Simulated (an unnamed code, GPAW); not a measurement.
# Accuracy in the optics of GeS2 (model structure)

Settings are changed, step by step, from a base run on GeS2 (model structure). The structure is a model built here, which may or may not match a known phase. The cell is first relaxed with the unnamed code.

Program: GPAW 26.7.0. Level of theory: DFT, PBE, plane-wave PAW (GPAW data sets), scalar-relativistic, RPA, optical limit. Results are calculated unless marked as measured.

### 1. Set-up

The cell holds 3 atoms: 1 Ge and 2 S. Cell: a = 3.496 Å, b = 3.496 Å, c = 29.358 Å, α = 90.0°, β = 90.0°, γ = 120.0°. All Sn replaced by Ge in a single layer of SnS2. Vacuum lies along c. The height across the vacuum is the one that the program set for its solve, not the one typed.

### 2. Relaxation

The structure was built or cut out here, so it is relaxed before any spectrum is computed.

This step: DFT, PBE, plane-wave PAW, default files, scalar-relativistic, relaxation (unnamed code).

input.yaml reads:

```yaml
crystal:
  lattice:
    - [3.495740919, 0.0, 0.0]
    - [-1.7478704595, 3.0274004409, 0.0]
    - [0.0, 0.0, 18.92206428]
  atoms:
    - { symbol: Ge, position: [0.0, 0.0, 0.5] }
    - { symbol: S, position: [0.6666666667, 0.3333333333, 0.57342993] }
    - { symbol: S, position: [0.3333333333, 0.6666666667, 0.42657007] }
  periodic: [true, true, false]
kpoints:
  mp_grid: { grid: [7, 7, 1] }
scf:
  occupations: { method: fermi_dirac, width: 0.05 }
hamiltonian:
  xc: pbe
output:
  forces: true
  stress: true
relax:
  f_tol: 0.02
  max_steps: 50
  cell: {}
```

On the command line:

```console
$ dft run input.yaml --threads 1 --pin off --max-ram 4096MiB --backend cpu --events-out ev --progress --plain --runs-dir out
```

Numbers of over 12 decimals in the logs are rounded to 6 here.

The log of the run:

```text
[...]
F+E_penalty+E_count = -6099.70483917 eV   max|allowed force component| = 5.801e-3 eV/Å   (the final SCF, on the basis selected at the relaxed cell)
  cell:  # Å, volume = 302.1016 Å³
    - [3.447066, 0.0, 0]
    - [-1.723533, 2.985247, 0]
    - [0, 0, 29.357783]
  atoms:
    - { symbol: Ge, position: [0, 0.0, 0.322267] }
    - { symbol: S, position: [0.666667, 0.333333, 0.369814] }
    - { symbol: S, position: [0.333333, 0.666667, 0.274719] }
[key lines of the parts left out:]
SCF converged after 7 iterations
Free energy (F): -6099.704839 eV
Fermi energy:    -6.034277 eV
P = ½ c Tr σ = -0.0282 N/m
```

Elapsed: 11 s, on 1 thread of Arm Neoverse V2, shared host; peak memory 0.44 GiB.

With the open boundary the program solves in a cell lengthened to 29.4 Å along the normal; volumes below are of that cell.

Relaxation path:

```
step  energy less that of the first step (eV)  largest force component (eV/Å)  volume (Å³)
   1                                   0.0000                          0.0723       310.69
   2                                  -0.0118                          0.1791       302.89
   3                                  -0.0024                          0.3843       299.76
   4                                  -0.0145                          0.0058       302.10
  5*                                  -0.0143                          0.0058       302.10
```

Relaxation steps marked * repeat the geometry before them on a plane-wave basis chosen anew for their cell, so energy and pressure can jump there. Relaxation step 3 was tried and not accepted.

Forces are held to the 12 operations that the run works with; a distortion that breaks them can't arise in this run.

```
cell as run  before  after  change
      a (Å)   3.496  3.447  -1.4 %
      b (Å)   3.496  3.447  -1.4 %
```

The relaxed structure:

```xyz
3
Lattice="3.4471 0.0000 0.0000 -1.7235 2.9852 0.0000 0.0000 0.0000 29.3578" Properties=species:S:1:pos:R:3
Ge    0.0000    0.0000    9.4610
S     1.7235    0.9951   10.8569
S     0.0000    1.9902    8.0652
```

The relaxation ends with a largest force component of 0.0058 eV/Å.

### 3. Ground state

First the ground state: is it a metal or has it a gap?

This step: DFT, PBE, plane-wave PAW (GPAW data sets), scalar-relativistic, ground state (GPAW 26.7.0).

The cell differs from the one that the last finished run ended in (c 29.358 → 18.922 Å).

gs.py reads:

```python
from ase import Atoms
from ase.dft.bandgap import bandgap
from gpaw import GPAW, PW, FermiDirac

atoms = Atoms(['Ge', 'S', 'S'],
              cell=[[3.447065999349, 0.000000000029, 0.000000000000],
                    [-1.723532999699, 2.985246723943, 0.000000000000],
                    [0.000000000000, 0.000000000000, 18.922064280000]],
              scaled_positions=[[1.000000000000, 1.000000000000, 0.500000000000],
                                [0.666666666667, 0.333333333333, 0.573769893500],
                                [0.333333333333, 0.666666666667, 0.426230106500]],
              pbc=[True, True, False])
atoms.calc = GPAW(mode=PW(450), xc='PBE', kpts={'size': (8, 8, 1), 'gamma': True},
                  occupations=FermiDirac(0.05), maxiter=150, txt='gs.txt')
print('energy (eV)', atoms.get_potential_energy())
print('Fermi level (eV)', atoms.calc.get_fermi_level())
print('valence electrons', atoms.calc.get_number_of_electrons())
print('gap (eV)', bandgap(atoms.calc, output=None)[0])
print('direct gap (eV)', bandgap(atoms.calc, direct=True, output=None)[0])
atoms.calc.write('gs.gpw')
```

On the command line:

```console
$ OMP_NUM_THREADS=1 python gs.py
```

The log of the run:

```text
__  _  _
 | _ |_)|_||  |
 |__||  | ||/\| - 26.7.0

Versions:
  Python: 3.12.14
  ASE:    3.29.0
  Numpy:  2.5.5
  Scipy:  1.18.1
  Libxc:  7.0.0

Input parameters:
  mode=PW(ecut=450.000000),
  kpts=MonkhorstPack(size=(8, 8, 1), gamma=True),
  maxiter=150,
  occupations=Occupations(name='fermi-dirac', width=0.05, fixmagmom=False),
  xc=XC(name='PBE')

Diagonalizing LCAO Hamiltonian
Converting LCAO to pw mode

[...]
|         10 |         1.886 |     0.000 |
|         11 |         1.886 |     0.000 |

Gap: 0.737 eV
Transition (v -> c):
  (s=0, k=1, n=7, [0.12, 0.00, 0.00]) -> (s=0, k=9, n=8, [0.50, 0.50, 0.00])
Direct/indirect transitions are different
Direct gap: 1.160 eV
Transition at: (s=0, k=9, n=7, [0.50, 0.50, 0.00])
vacuum-level: 3.491  # V

--- standard output ---
energy (eV) -13.324785
Fermi level (eV) -2.596519
valence electrons 16.0
gap (eV) 0.737063
direct gap (eV) 1.159883
[key lines of the parts left out:]
Converged in 10 steps
Free energy:     -13.324822
dipole moment: (16.769560, -9.681786, 0.000591)  # |e|*Ang
```

Read-outs, printed or worked out from the files:

* energy: -13.32 eV
* Fermi energy: -2.597 eV
* gap on the k-mesh: 0.7371 eV
* direct gap on the mesh: 1.160 eV
* electrons: 16

There is a gap, 0.74 eV on this mesh (points off the mesh can give less), so no carriers' term is needed.

### 4. Bands for the response

At the fixed density, many empty bands are solved on the mesh of the response, since the spectrum sums over them.

This step: DFT, PBE, plane-wave PAW (GPAW data sets), scalar-relativistic, bands at fixed density (GPAW 26.7.0).

nscf.py reads:

```python
from ase.dft.bandgap import bandgap
from gpaw import GPAW, FermiDirac

calc = GPAW('gs.gpw').fixed_density(kpts={'size': (24, 24, 1), 'gamma': True}, nbands=49, convergence={'bands': 43},
                                    occupations=FermiDirac(0.001), txt='nscf.txt')
print('gap (eV)', bandgap(calc, output=None)[0])
print('direct gap (eV)', bandgap(calc, direct=True, output=None)[0])
print('top band over the Fermi level (eV)', min(calc.get_eigenvalues(kpt=k)[42] for k in range(len(calc.get_ibz_k_points()))) - calc.get_fermi_level())
calc.write('full.gpw', mode='all')
```

On the command line:

```console
$ OMP_NUM_THREADS=1 python nscf.py
```

The log of the run:

```text
Diagonalizing LCAO Hamiltonian
Converting LCAO to pw mode
convergence criteria:
- Maximum integral of absolute [eigenst]ate change: 4e-08 eV^2 / valence electron
maximum number of iterations: 150

SCF iterations
|iter     |      energy | eigst |  dens |
|iter:   1||             | +3.63 |       |
|iter:   2||             | +2.27 |       |
|iter:   3||             | +1.26 |       |
[...]
|iter:  15||             | -6.78 |       |
|iter:  16||             | -7.19 |       |
|iter:  17||             | -7.53c|       |
SCF steps: 17
  __  _  _
 | _ |_)|_||  |
 |__||  | ||/\| - 26.7.0

Versions:
  Python: 3.12.14
  ASE:    3.29.0
  Numpy:  2.5.5
  Scipy:  1.18.1
  Libxc:  7.0.0

Input parameters:
  mode=PW(ecut=450.000000),
  convergence={'bands': 43},
  gpts=array([18, 18, 96]),
  kpts=MonkhorstPack(size=(24, 24, 1), gamma=True),
  maxiter=150,
  nbands=49,
  occupations=Occupations(name='fermi-dirac', width=0.001, fixmagmom=False),
  parallel={},
  xc=XC(name='PBE')

--- standard output ---
gap (eV) 0.737063
direct gap (eV) 1.159883
top band over the Fermi level (eV) 19.058907
```

### 5. Dielectric function, RPA

Local fields let the induced charge screen the field inside the cell, which as a rule lowers ε, most along directions where the density is uneven.

This step: DFT, PBE, plane-wave PAW (GPAW data sets), scalar-relativistic, RPA, optical limit (GPAW 26.7.0).

df.py reads:

```python
from gpaw.response.df import DielectricFunction

df = DielectricFunction('full.gpw', frequencies={'type': 'nonlinear', 'domega0': 0.03, 'omega2': 8},
                        ecut=30,
                        eta=0.1,
                        nbands=43,
                        truncation='2D',
                        txt='df.txt')
for direction in ['x', 'z']:
    df.get_polarizability(xc='RPA', direction=direction, filename=f'df_{direction}.csv')
```

On the command line:

```console
$ OMP_NUM_THREADS=1 python df.py
```

The log of the run:

```text
Using integrator: PointIntegrator
NonLinearFrequencyDescriptor(from 0.000 to 37.258 eV, 425 points)
Nonperiodic BCs:  [False False  True]
Using integrator: PointIntegrator
NonLinearFrequencyDescriptor(from 0.000 to 37.258 eV, 425 points)
Nonperiodic BCs:  [False False  True]

Calculating chi0 body with:
    Ground state adapter containing:
    Number of spins: 1
    Number of kpoints: 576
    Number of irreducible kpoints: 61
    Number of completely occupied states: 8
    Number of partially occupied states: 8

    Linear response parametrization:
    q_c: [0.0, 0.0, 0.0]
[...]
Calculating chi0 optical extensions with:
    Ground state adapter containing:
    Number of spins: 1
    Number of kpoints: 576
    Number of irreducible kpoints: 61
    Number of completely occupied states: 8
    Number of partially occupied states: 8

    Linear response parametrization:
    Number of frequency points: 425
    Planewave cutoff: 30.0
    Number of bands: 43
    Number of planewaves: 83
    Broadening (eta): 0.1
Integrating chi0 head and wings.

Symmetries of q_c:
    Direct symmetries (Uq -> q): 12
    Indirect symmetries (TUq -> q): 0
In total 12 allowed symmetries.

61 groups of equivalent kpoints. 89.409722% reduction.

Integral kind: spectral function wings
```

Read-outs, printed or worked out from the files:

| Item | Value |
| --- | --- |
| static polarisability along x | 3.963 Å |
| strongest absorbance peak | 5.432 eV |
| peak absorbance | 20.70 % |

The absorbance of the free sheet, E ∥ x has structure finer than the step of the table below, so its rows give means over 0.5 eV, whole bins alone (the curve runs from 0 to 19.0 eV). Peaks (eV: height): 3.89: 14.1, 5.42: 20.6, 7.04: 16.7, 9.75: 9.62.

Values under the direct gap are tails of Lorentzian lines. The absorbance of the free sheet, E ∥ x by photon energy; means over each step:

```
photon energy (eV)  absorbance of the free sheet, E ∥ x (%)
               0.5                                   0.0116
               1.0                                   0.0883
               1.5                                    0.592
               2.0                                     1.29
               2.5                                     2.50
               3.0                                     5.29
               3.5                                     9.56
               4.0                                     12.8
               4.5                                     11.9
               5.0                                     13.6
               5.5                                     17.1
               6.0                                     13.8
               6.5                                     13.5
               7.0                                     15.5
               7.5                                     10.1
               8.0                                     6.83
               8.5                                     6.92
               9.0                                     7.44
               9.5                                     9.06
              10.0                                     8.50
              10.5                                     6.72
              11.0                                     5.13
              11.5                                     4.84
              12.0                                     4.46
              12.5                                     3.98
              13.0                                     4.32
              13.5                                     4.06
              14.0                                     4.03
              14.5                                     4.11
              15.0                                     4.23
              15.5                                     3.61
              16.0                                     3.14
              16.5                                     2.93
              17.0                                     2.65
              17.5                                     2.30
              18.0                                     2.15
              18.5                                     2.33
```

### 6. Scissors of 1 eV

The gap is opened by hand; the transitions move up and the static response falls.

df.py: that of step 5 with these lines changed.

```diff
@@ -7,4 +7,5 @@
                         truncation='2D',
+                        eshift=1,
                         txt='df.txt')
-for direction in ['x', 'z']:
+for direction in ['x']:
     df.get_polarizability(xc='RPA', direction=direction, filename=f'df_{direction}.csv')
```

On the command line:

```console
$ OMP_NUM_THREADS=1 python df.py
```

The log of the run:

```text
Using integrator: PointIntegrator
NonLinearFrequencyDescriptor(from 0.000 to 37.258 eV, 425 points)
Nonperiodic BCs:  [False False  True]
Using integrator: PointIntegrator
NonLinearFrequencyDescriptor(from 0.000 to 37.258 eV, 425 points)
Nonperiodic BCs:  [False False  True]

Calculating chi0 body with:
    Ground state adapter containing:
    Number of spins: 1
    Number of kpoints: 576
    Number of irreducible kpoints: 61
    Number of completely occupied states: 8
    Number of partially occupied states: 8

    Linear response parametrization:
    q_c: [0.0, 0.0, 0.0]
[...]
Calculating chi0 optical extensions with:
    Ground state adapter containing:
    Number of spins: 1
    Number of kpoints: 576
    Number of irreducible kpoints: 61
    Number of completely occupied states: 8
    Number of partially occupied states: 8

    Linear response parametrization:
    Number of frequency points: 425
    Planewave cutoff: 30.0
    Number of bands: 43
    Number of planewaves: 83
    Broadening (eta): 0.1
Integrating chi0 head and wings.

Symmetries of q_c:
    Direct symmetries (Uq -> q): 12
    Indirect symmetries (TUq -> q): 0
In total 12 allowed symmetries.

61 groups of equivalent kpoints. 89.409722% reduction.

Integral kind: spectral function wings
```

Numbers from this step:

```
static polarisability along x : 3.238 Å
strongest absorbance peak     : 6.429 eV
peak absorbance               : 23.67 %
```

The absorbance of the free sheet has structure finer than the step of the table below, so its rows give means over 0.5 eV, whole bins alone (the curve runs from 0 to 19.0 eV). Peaks (eV: height): base run 3.89: 14.1, 5.42: 20.6, 7.04: 16.7, 9.75: 9.62; scissors of 1 eV 4.89: 17.1, 6.44: 23.6, 8.09: 18.7, 10.74: 10.6.

The runs together. The absorbance of the free sheet by photon energy; means over each step:

```
photon energy (eV)  base run (%)  scissors of 1 eV (%)
               0.5        0.0116               0.00437
               1.0        0.0883                0.0183
               1.5         0.592                0.0511
               2.0          1.29                 0.189
               2.5          2.50                 0.987
               3.0          5.29                  1.94
               3.5          9.56                  3.47
               4.0          12.8                  6.93
               4.5          11.9                  11.9
               5.0          13.6                  15.5
               5.5          17.1                  14.2
               6.0          13.8                  15.8
               6.5          13.5                  19.6
               7.0          15.5                  15.8
               7.5          10.1                  15.3
               8.0          6.83                  17.4
               8.5          6.92                  11.4
               9.0          7.44                  7.70
               9.5          9.06                  7.74
              10.0          8.50                  8.25
              10.5          6.72                  9.99
              11.0          5.13                  9.36
              11.5          4.84                  7.38
              12.0          4.46                  5.65
              12.5          3.98                  5.29
              13.0          4.32                  4.87
              13.5          4.06                  4.34
              14.0          4.03                  4.69
              14.5          4.11                  4.42
              15.0          4.23                  4.37
              15.5          3.61                  4.47
              16.0          3.14                  4.58
              16.5          2.93                  3.92
              17.0          2.65                  3.39
              17.5          2.30                  3.16
              18.0          2.15                  2.86
              18.5          2.33                  2.48
```

The static polarisability goes from 3.96 to 3.24 Å and the strongest peak goes from 5.43 to 6.43 eV.

(Part 1 of 3 ends here.)

[Machine, clock and banner lines and Python warnings are left out of the logs.]

[Logs are printed without paths, hosts, clocks, repeated set-up lines and the standing remarks that a program may print on its own settings, such as how far it seeks lower states.]

[Hosts, paths, dates, database ids (printed as entryN), source tags and the programs' standing remarks are cut or masked in the printed files.]
